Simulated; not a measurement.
## ZrB2 (P6/mmm): phonons up a ladder of methods

Wanted: the same phonon run on ZrB2 (P6/mmm) at several levels of theory.

Calculated with an electronic-structure code; DFT PBEsol, scalar-relativistic, plane waves, PAW; PAW set soft_1, in the first sound run; inputs show where later runs differ.

### 1. The starting structure

It takes space group P6/mmm (No. 191, hexagonal). Conventional cell: a = 3.170 Å, b = 3.170 Å, c = 3.533 Å, α = 90.00°, β = 90.00°, γ = 120.00°. Zr has 12 B at 2.54 Å nearest. B has 3 B at 1.83 Å and 6 Zr at 2.54 Å nearest. Farther neighbours are not listed.

### 2. Relaxation

Harmonic phonons are second derivatives at a point where the forces vanish, and they are wanted at zero stress, so atoms and cell are relaxed first.

input.yaml reads:

```yaml
crystal:
  lattice:
    - [3.17, 0.0, 0.0]
    - [-1.585, 2.74530053, 0.0]
    - [0.0, 0.0, 3.533]
  atoms:
    - { symbol: Zr, position: [0.0, 0.0, 0.0] }
    - { symbol: B, position: [0.3333333333, 0.6666666667, 0.5] }
    - { symbol: B, position: [0.6666666667, 0.3333333333, 0.5] }
kpoints:
  mp_grid: { grid: [15, 15, 12] }
hamiltonian:
  xc: pbesol
  pseudopotentials: { kind: paw, paw: { folder: soft_1 }, xc_functional: pbe }
scf:
  occupations: { method: gaussian, width: 0.1 }
output:
  forces: true
  stress: true
  eigenvalues: true
relax:
  adjacent_minimum: "off"
  f_tol: 0.005
  max_steps: 80
  cell: { stress_tol: 0.05 }
```

The run is started by

```bash
> dft run input.yaml --threads 4 --pin off --max-ram 16384MiB --backend cpu --events-out ev --progress --plain --runs-dir out
```

Numbers of over 12 decimals in the logs are rounded to 6 here.

Log:

```text
Engine: dft, aarch64-unknown-linux-gnu
Pseudopotentials: kind: paw
Pseudopotential: Zr, paw, valence charge 12, recommended cutoff 420 eV (normal), soft_1/Zr.paw
Pseudopotential: B, paw, valence charge 3, recommended cutoff 420 eV (normal), soft_1/B.paw
Functional definition: PBEsol
  exchange = pbesol_x
  correlation = pbesol_c
Crystal: 3 atoms, lattice volume = 30.746 Å³
Basis set: ecut = 420 eV, 575 PW (Γ), exchange–correlation on 48×48×48 points (8 copies of the dense FFT grid, shifted against one another)
Bands: 13, of which v1, the nominal top of the filled ones, is band 9 counted from 1 (8 counted from 0)
Symmetry: 24 space group operations
Space group: P6/mmm (ITA 191), of the structure as read, at distance tolerance 3.1e-5 Å
k-points: 189 of 2700
Non-local potential: Zr, projectors of the file, l = 0: 3, l = 1: 2, l = 2: 2, l = 3: 1
Non-local potential: B, projectors of the file, l = 0: 2, l = 1: 2, l = 2: 1
PAW form: soft (Blöchl's): semilocal exchange-correlation on the pseudo side does not see the compensation charge
PAW frozen core: Zr, regenerated for the run's functional, and the local potential with it (the file was generated under x = pbe(κ = 0.804, μ = 0.219515), c = pbe(β = 0.066725))
PAW frozen core: B, regenerated for the run's functional, and the local potential with it (the file was generated under x = pbe(κ = 0.804, μ = 0.219515), c = pbe(β = 0.066725))
PAW one-centre angular grid: Zr, 590 points (default); XC on 64 Gauss nodes
PAW one-centre angular grid: B, 110 points (default); XC on 64 Gauss nodes
Initial density: superposition of atomic densities (chi_scale 0.1, normalization cell, long waves kept (reshape's long-wave potential 0.00 eV rms))
Initial wavefunctions: pseudopotential atomic-orbital guess
Functional: x = pbesol(κ = 0.804, μ = 0.123457), c = pbesol(β = 0.046)
SCF iter   1: F=—  HF=-4437.716495 eV  |F-HF|=—  |Δ(HF+E_count)|=         —  Δρ=5.36e-2  dr2=1.63e0  ethr=3.10e-3  ⟨swp⟩=4.9  Hψ=11952  notcnv=0
preconditioner: auto → none  [metal: Δε(μ)=0.047 eV  Ē_g=16.980 eV  σ=0.100 eV  W_gap=0.25  n_scr=8 (ndim 8)  ℏωp=26.8 eV  f_vac=0.000  D(μ)=0.28/eV (n_scr^D=0)  sad-step TF]
SCF iter   2: F=—  HF=-4437.342855 eV  |F-HF|=—  |Δ(HF+E_count)|=   3.74e-1  Δρ=2.69e-2  dr2=3.69e-1  ethr=3.10e-3  ⟨swp⟩=2.1  Hψ=4794  notcnv=0  defer=2
SCF iter   3: F=—  HF=-4437.236448 eV  |F-HF|=—  |Δ(HF+E_count)|=   1.06e-1  Δρ=2.26e-3  dr2=1.18e-3  ethr=2.05e-3  ⟨swp⟩=2.1  Hψ=4183  notcnv=0  defer=2
SCF iter   4: F=—  HF=-4437.236814 eV  |F-HF|=—  |Δ(HF+E_count)|=   3.66e-4  Δρ=4.05e-4  dr2=4.59e-5  ethr=6.56e-6  ⟨swp⟩=2.4  Hψ=5401  notcnv=0  defer=1
SCF iter   5: F=—  HF=-4437.236818 eV  |F-HF|=—  |Δ(HF+E_count)|=   3.35e-6  Δρ=4.98e-5  dr2=8.41e-7  ethr=2.55e-7  ⟨swp⟩=2.1  Hψ=3518  notcnv=0  defer=1
SCF iter   6: F=-4437.236818 eV  HF=-4437.236818 eV  |F-HF|=7.38e-9  |Δ(HF+E_count)|=   1.54e-9  Δρ=8.49e-6  dr2=1.36e-8  ethr=5.56e-10  ⟨swp⟩=5.4  Hψ=11621  notcnv=0
SCF 1 converged in 6 iterations: F = -4437.236818 eV  dr2 = 1.36e-8
  greatest PAW one-centre occupation: 0.996 electrons in one spin orbital (limit 2), on the Zr atom at site 0 (counted from 0), in its partial waves of l = 0
relax step   1: F+E_penalty+E_count = -4437.23681779 eV  Δ(F+E_penalty+E_count) = +0.000e0 eV  max|allowed force component| = 7.401e-17 eV/Å  Δτ_max = 0.0000 Å  P = -4.060 GPa  Ω = 30.746 Å³  (6 SCF iters, dr2 threshold 1.00e-7 eV, accepted)
Crystal: 3 atoms, lattice volume = 29.976 Å³
Basis set: ecut = 420 eV, 563 PW (Γ), exchange–correlation on 48×48×48 points (8 copies of the dense FFT grid, shifted against one another)
Initial density: handed on by an earlier stage of this run
Initial wavefunctions: those handed on with the density
iter 1 solved again at ethr=2.35e-5 eV; its pass at ethr=3.10e-3 eV (dr2=4.23e-3 eV) is discarded
SCF iter   1: F=—  HF=-4437.241783 eV  |F-HF|=—  |Δ(HF+E_count)|=         —  Δρ=2.56e-3  dr2=3.78e-3  ethr=2.35e-5  ⟨swp⟩=2.0  Hψ=15976  notcnv=0
preconditioner: auto → none  [metal: Δε(μ)=0.070 eV  Ē_g=17.023 eV  σ=0.100 eV  W_gap=0.38  n_scr=8 (ndim 8)  ℏωp=27.1 eV  f_vac=0.000  D(μ)=0.22/eV (n_scr^D=0)]
SCF iter   2: F=—  HF=-4437.240916 eV  |F-HF|=—  |Δ(HF+E_count)|=   8.67e-4  Δρ=1.11e-3  dr2=7.15e-4  ethr=2.10e-5  ⟨swp⟩=2.0  Hψ=3393  notcnv=0
SCF iter   3: F=—  HF=-4437.240702 eV  |F-HF|=—  |Δ(HF+E_count)|=   2.14e-4  Δρ=3.41e-4  dr2=1.99e-5  ethr=3.97e-6  ⟨swp⟩=2.1  Hψ=3430  notcnv=0
SCF iter   4: F=—  HF=-4437.240695 eV  |F-HF|=—  |Δ(HF+E_count)|=   7.39e-6  Δρ=5.86e-5  dr2=2.73e-7  ethr=1.67e-9  ⟨swp⟩=4.0  Hψ=13793  notcnv=0
SCF iter   5: F=-4437.240695 eV  HF=-4437.240695 eV  |F-HF|=3.07e-9  |Δ(HF+E_count)|=   2.40e-7  Δρ=7.20e-6  dr2=6.13e-9  ethr=1.52e-9  ⟨swp⟩=2.0  Hψ=8948  notcnv=0
SCF 2 converged in 5 iterations: F = -4437.240695 eV  dr2 = 6.13e-9
relax step   2: F+E_penalty+E_count = -4437.24069522 eV  Δ(F+E_penalty+E_count) = -3.877e-3 eV  max|allowed force component| = 2.467e-16 eV/Å  Δτ_max = 0.0000 Å  P = +2.077 GPa  Ω = 29.976 Å³  energy of the carried Pulay correction = +4.369e-4 eV  (5 SCF iters, dr2 threshold 3.00e-7 eV, accepted)
Crystal: 3 atoms, lattice volume = 30.216 Å³
iter 1 solved again at ethr=1.55e-6 eV; its pass at ethr=3.10e-3 eV (dr2=2.79e-4 eV) is discarded
SCF iter   1: F=—  HF=-4437.243760 eV  |F-HF|=—  |Δ(HF+E_count)|=         —  Δρ=9.31e-4  dr2=3.18e-4  ethr=1.55e-6  ⟨swp⟩=2.2  Hψ=16894  notcnv=0
preconditioner: auto → none  [metal: Δε(μ)=0.037 eV  Ē_g=8.955 eV  σ=0.100 eV  W_gap=0.21  n_scr=8 (ndim 8)  ℏωp=21.4 eV  f_vac=0.000  D(μ)=0.21/eV (n_scr^D=0)]
SCF iter   2: F=—  HF=-4437.243660 eV  |F-HF|=—  |Δ(HF+E_count)|=   1.01e-4  Δρ=3.28e-4  dr2=2.00e-5  ethr=1.55e-6  ⟨swp⟩=2.7  Hψ=3862  notcnv=0
SCF iter   3: F=—  HF=-4437.243651 eV  |F-HF|=—  |Δ(HF+E_count)|=   8.91e-6  Δρ=8.37e-5  dr2=7.18e-7  ethr=1.11e-7  ⟨swp⟩=2.4  Hψ=3381  notcnv=0
iter 4 did not close the SCF: its close was put off for the readings that it lacked (scf_convergence_deferred on its scf_iter line)
SCF iter   4: F=-4437.243651 eV  HF=-4437.243651 eV  |F-HF|=8.19e-12  |Δ(HF+E_count)|=   1.00e-7  Δρ=3.94e-6  dr2=1.79e-9  ethr=3.99e-9  ⟨swp⟩=1.8  Hψ=3083  notcnv=0
iter 5 did not close the SCF: its close was put off for the readings that it lacked (scf_convergence_deferred on its scf_iter line)
SCF iter   5: F=-4437.243651 eV  HF=-4437.243651 eV  |F-HF|=8.19e-12  |Δ(HF+E_count)|=  6.74e-10  Δρ=4.80e-7  dr2=1.89e-11  ethr=9.95e-12  ⟨swp⟩=2.3  Hψ=4187  notcnv=0
SCF iter   6: F=-4437.243651 eV  HF=-4437.243651 eV  |F-HF|=9.09e-13  |Δ(HF+E_count)|=  1.18e-11  Δρ=7.50e-8  dr2=5.89e-13  ethr=1.00e-12  ⟨swp⟩=1.1  Hψ=6013  notcnv=0
the search or the solves at the SCF's close seem to have found levels that the self-consistency loop had missed (the run counts 1). By its estimate they hold under 1e-12 electrons; where the run keeps them, the occupations were computed again with them
SCF 3 converged in 6 iterations: F = -4437.243651 eV  dr2 = 5.89e-13
relax step   3: F+E_penalty+E_count = -4437.24365079 eV  Δ(F+E_penalty+E_count) = -2.956e-3 eV  max|allowed force component| = 1.850e-17 eV/Å  Δτ_max = 0.0000 Å  P = +0.180 GPa  Ω = 30.216 Å³  energy of the carried Pulay correction = +3.023e-4 eV  (6 SCF iters, dr2 threshold 3.00e-7 eV, accepted)
[...]
relax step   4: F+E_penalty+E_count = -4437.24377854 eV  Δ(F+E_penalty+E_count) = -1.278e-4 eV  max|allowed force component| = 1.234e-16 eV/Å  Δτ_max = 0.0000 Å  P = -0.057 GPa  Ω = 30.240 Å³  energy of the carried Pulay correction = +2.875e-4 eV  (6 SCF iters, dr2 threshold 3.00e-7 eV, accepted)
[...]
relax step   5: F+E_penalty+E_count = -4437.24378392 eV  Δ(F+E_penalty+E_count) = -5.377e-6 eV  max|allowed force component| = 2.467e-17 eV/Å  Δτ_max = 0.0000 Å  P = -0.000 GPa  Ω = 30.233 Å³  energy of the carried Pulay correction = +2.914e-4 eV  (7 SCF iters, dr2 threshold 1.33e-8 eV, accepted)
Initial wavefunctions: pseudopotential atomic-orbital guess (no wavefunctions were taken with the density)
iter 1 solved again at ethr=8.82e-8 eV; its pass at ethr=3.10e-3 eV (dr2=1.59e-5 eV) is discarded
SCF iter   1: F=—  HF=-4437.243513 eV  |F-HF|=—  |Δ(HF+E_count)|=         —  Δρ=2.80e-5  dr2=2.56e-8  ethr=8.82e-8  ⟨swp⟩=3.0  Hψ=19078  notcnv=0
SCF iter   2: F=—  HF=-4437.243507 eV  |F-HF|=—  |Δ(HF+E_count)|=   5.87e-6  Δρ=1.40e-5  dr2=5.96e-9  ethr=1.42e-10  ⟨swp⟩=2.4  Hψ=3910  notcnv=0
SCF iter   3: F=—  HF=-4437.243507 eV  |F-HF|=—  |Δ(HF+E_count)|=   1.51e-8  Δρ=1.33e-6  dr2=3.06e-10  ethr=3.31e-11  ⟨swp⟩=2.3  Hψ=4142  notcnv=0
iter 4 did not close the SCF: its close was put off for the readings that it lacked (scf_convergence_deferred on its scf_iter line)
SCF iter   4: F=-4437.243507 eV  HF=-4437.243507 eV  |F-HF|=1.00e-11  |Δ(HF+E_count)|=  2.64e-11  Δρ=2.15e-7  dr2=1.13e-11  ethr=1.70e-12  ⟨swp⟩=2.4  Hψ=4035  notcnv=0
iter 5 did not close the SCF: its close was put off for the readings that it lacked (scf_convergence_deferred on its scf_iter line)
SCF iter   5: F=-4437.243507 eV  HF=-4437.243507 eV  |F-HF|=0.00e0  |Δ(HF+E_count)|=  4.55e-12  Δρ=4.30e-8  dr2=4.79e-13  ethr=1.00e-12  ⟨swp⟩=1.0  Hψ=2457  notcnv=0
iter 6 did not close the SCF: its close was put off for the readings that it lacked (scf_convergence_deferred on its scf_iter line)
SCF iter   6: F=-4437.243507 eV  HF=-4437.243507 eV  |F-HF|=9.09e-13  |Δ(HF+E_count)|=  1.82e-12  Δρ=9.30e-9  dr2=2.09e-14  ethr=1.00e-12  ⟨swp⟩=1.0  Hψ=2457  notcnv=0
iter 7 did not close the SCF: its close was put off for the readings that it lacked (scf_convergence_deferred on its scf_iter line)
SCF iter   7: F=-4437.243507 eV  HF=-4437.243507 eV  |F-HF|=0.00e0  |Δ(HF+E_count)|=    0.00e0  Δρ=2.28e-9  dr2=1.73e-15  ethr=1.00e-12  ⟨swp⟩=1.0  Hψ=2457  notcnv=0
SCF iter   8: F=-4437.243507 eV  HF=-4437.243507 eV  |F-HF|=9.09e-13  |Δ(HF+E_count)|=  9.09e-13  Δρ=2.14e-10  dr2=9.66e-18  ethr=1.00e-12  ⟨swp⟩=2.0  Hψ=7302  notcnv=0
SCF 6 converged in 8 iterations: F = -4437.243507 eV  dr2 = 9.66e-18
relax step   6: F+E_penalty+E_count = -4437.24350707 eV  Δ(F+E_penalty+E_count) = +2.769e-4 eV  max|allowed force component| = 1.049e-16 eV/Å  Δτ_max = 0.0000 Å  P = -0.014 GPa  Ω = 30.233 Å³  stress off target by 1.68e-2 GPa  SCF on the basis re-selected at this cell (its energy is not comparable with the rows above)  (8 SCF iters)
basis re-selected at this cell: Δ(F+E_penalty+E_count) = +2.769e-4 eV, ΔP = -0.014 GPa vs the last step (what re-selecting the basis moved, of the pressure what is left beyond the Pulay correction that the steps carried, after the strain that the cell walked since its last selection, with what the two solves' SCF thresholds leave and, on support functions, any second-order correction that the steps lacked; it is no m [...]
SCF converged after 8 iterations
Free energy (F): -4437.243507 eV
Harris-Foulkes:  -4437.243507 eV  (|F-HF|=9.09e-13)
Internal energy: -4437.242437 eV  (E = F + TS)
E sigma→0 (E₀):  -4437.242972 eV
Entropy (-TS):   -0.001071 eV (-0.357 meV/atom)
Fermi energy:    15.922305 eV
--- Per-component energies (eV) ---
  E_band       = -21.751441
  E_kinetic    = 419.456141
  E_local      = -520.782418  (includes V_loc(G=0)·N_el)
  E_nonlocal   = 91.097698
  E_hartree    = 176.411773
  E_xc         = -222.015710
  E_vxc        = -263.579460  (∫ρ·V_xc dr)
  E_paw        = -3060.002220  (= ΣΔE_a)
  E_vpaw       = -100.766940  (= ΣTr[D̂ρ^β])
  E_aug_tail   = -0.000009  (compensation charges beyond the density's cutoff)
  E_ewald      = -1321.602834
  E_core_change = 0.195143  (= ΣΔE_core)
  E_smearing   = -0.001071  (= −TS)
  E_closure    = 0.000000  (closes the sum)
  Σ components = -4437.243507   (vs F -4437.243507, Δ=0.00e0)
--- Forces (eV/Å), atoms counted from 1 ---
  atom   1  Zr    -0.00000000     0.00000000     0.00000000
  atom   2  B     -0.00000000     0.00000000     0.00000000
  atom   3  B      0.00000000    -0.00000000     0.00000000
  max |Σ_I F_I| component: 7.40e-17 eV/Å
--- Stress (GPa, compression-positive) ---
       -0.012835       0.000000      -0.000000
        0.000000      -0.012835      -0.000000
       -0.000000      -0.000000      -0.016845
  P = ⅓ Tr σ = -0.0142 GPa (-0.142 kbar)
--- Band table (eV; the first three rows and the last of 189) ---
  k-point 0: bands = [... 5 lower, 13.2596, 13.2596, 13.2827, 13.6430, 19.3998, 19.3998, 20.2313, 20.2313]
  k-point 1: bands = [... 5 lower, 12.5597, 13.3265, 13.3265, 14.3331, 18.8253, 18.8253, 20.0077, 20.0077]
  k-point 2: bands = [... 5 lower, 11.6495, 13.5251, 13.5251, 15.1691, 17.9628, 17.9628, 19.4177, 19.4177]
  k-point 188: bands = [... 5 lower, 7.1429, 11.0105, 13.2584, 13.2584, 20.1300, 22.1538, 22.1538, 22.6733]
--- Relaxed structure (5 steps of the walk, 5 accepted, 1 SCFs on fresh bases) ---
  F+E_penalty+E_count = -4437.24350707 eV   max|allowed force component| = 1.049e-16 eV/Å   (the final SCF, on the basis selected at the relaxed cell)
  cell:  # Å, volume = 30.2331 Å³
    - [3.154887, 0.0, 0.0]
    - [-1.577444, 2.732212, 0.0]
    - [0.0, 0.0, 3.507391]
  atoms:
    - { symbol: Zr, position: [0, 0, 0.0] }
    - { symbol: B, position: [0.333333, 0.666667, 0.5] }
    - { symbol: B, position: [0.666667, 0.333333, 0.5] }
```

Run time: 8.7 s. Hardware: 4 threads of Arm Neoverse V1, shared host; peak memory 0.39 GiB.

Step by step:

```
step  energy less that of the first step (eV)  largest force component (eV/Å)  pressure (GPa)  volume (Å³)
   1                                   0.0000                          0.0000           -4.06        30.75
   2                                  -0.0039                          0.0000            2.08        29.98
   3                                  -0.0068                          0.0000            0.18        30.22
   4                                  -0.0070                          0.0000           -0.06        30.24
   5                                  -0.0070                          0.0000            0.00        30.23
  6*                                  -0.0067                          0.0000           -0.01        30.23
```

Relaxation steps marked * repeat the geometry before them on a plane-wave basis chosen anew for their cell, so energy and pressure can jump there.

Forces are held to the 24 operations that the run works with; a distortion that breaks them can't arise in this run.

```
conventional cell, symmetrised  before  after  change
                         a (Å)   3.170  3.155  -0.5 %
                         b (Å)   3.170  3.155  -0.5 %
                         c (Å)   3.533  3.507  -0.7 %
              volume (Å³/atom)   10.25  10.08  -1.7 %
```

Final coordinates:

```cif
data_structure
_symmetry_space_group_name_H-M 'P 1'
_symmetry_Int_Tables_number 1
_cell_length_a 3.1549
_cell_length_b 3.1549
_cell_length_c 3.5074
_cell_angle_alpha 90.000
_cell_angle_beta 90.000
_cell_angle_gamma 120.000
_cell_volume 30.23
loop_
_atom_site_label
_atom_site_type_symbol
_atom_site_fract_x
_atom_site_fract_y
_atom_site_fract_z
_atom_site_occupancy
Zr1 Zr 0.00000 0.00000 0.00000 1
B2 B 0.33333 0.66667 0.50000 1
B3 B 0.66667 0.33333 0.50000 1
```

This step gave:

```
pressure          : -0.01417 GPa
volume per atom   : 10.08 Å³
gap on the k-mesh : 0 eV
```

In this step the volume went from 10.25 to 10.08 Å³/atom.

### 3. Tight relaxation

Phonons need a cell at rest on their own settings, so the relaxation is repeated with tight tolerances on forces and stress on the k mesh and occupations of the first response run.

input.yaml, the sections that differ from step 2:

```yaml
crystal:
  lattice:
    - [3.1548871807, 0.0, 0.0]
    - [-1.5774435904, 2.7322124446, 0.0]
    - [0.0, 0.0, 3.5073905815]
  atoms:
    - { symbol: Zr, position: [0.0, 0.0, 0.0] }
    - { symbol: B, position: [0.3333333333, 0.6666666667, 0.5] }
    - { symbol: B, position: [0.6666666667, 0.3333333333, 0.5] }
scf:
  occupations: { method: methfessel_paxton, width: 0.2 }
relax:
  adjacent_minimum: "off"
  f_tol: 0.001
  max_steps: 60
  cell: { stress_tol: 0.01 }
# kpoints, hamiltonian, output: as in step 2
```

Log:

```text
[...]
Crystal: 3 atoms, lattice volume = 30.233 Å³
Basis set: ecut = 420 eV, 563 PW (Γ), exchange–correlation on 48×48×48 points (8 copies of the dense FFT grid, shifted against one another)
Bands: 13, of which v1, the nominal top of the filled ones, is band 9 counted from 1 (8 counted from 0)
Symmetry: 24 space group operations
[...]
k-points: 189 of 2700
[...]
--- Relaxed structure (2 steps of the walk, 2 accepted, 1 SCFs on fresh bases) ---
[...]
cell:  # Å, volume = 30.2306 Å³
    - [3.154739, 2.8866262449617912e-11, 0.0]
    - [-1.577370, 2.732084, 0.0]
    - [0.0, 0.0, 3.507436]
  atoms:
    - { symbol: Zr, position: [0, 0, 0.0] }
    - { symbol: B, position: [0.333333, 0.666667, 0.5] }
    - { symbol: B, position: [0.666667, 0.333333, 0.5] }
[key lines of the parts left out:]
SCF converged after 5 iterations
Free energy (F): -4437.242805 eV
Fermi energy:    15.918406 eV
P = ⅓ Tr σ = 0.0017 GPa (0.017 kbar)
```

Elapsed: 3.9 s, on 4 threads; peak memory 0.38 GiB.

Little changed from the start: no atom moved by 0.005 Å and no cell edge by 0.1 %.

This step gave:

```
pressure : 0.001679 GPa
```

The forces vanish by symmetry and the pressure is 0.002 GPa, within the tolerances set. The cell now holds 10.08 Å³/atom.

(Continued in part 2 of 3.)

[Logs are printed without paths, hosts, clocks, repeated set-up lines and the standing remarks that a program may print on its own settings, such as how far it seeks lower states.]

[Hosts, paths, dates, database ids (printed as entryN), source tags and the programs' standing remarks are cut or masked in the printed files.]
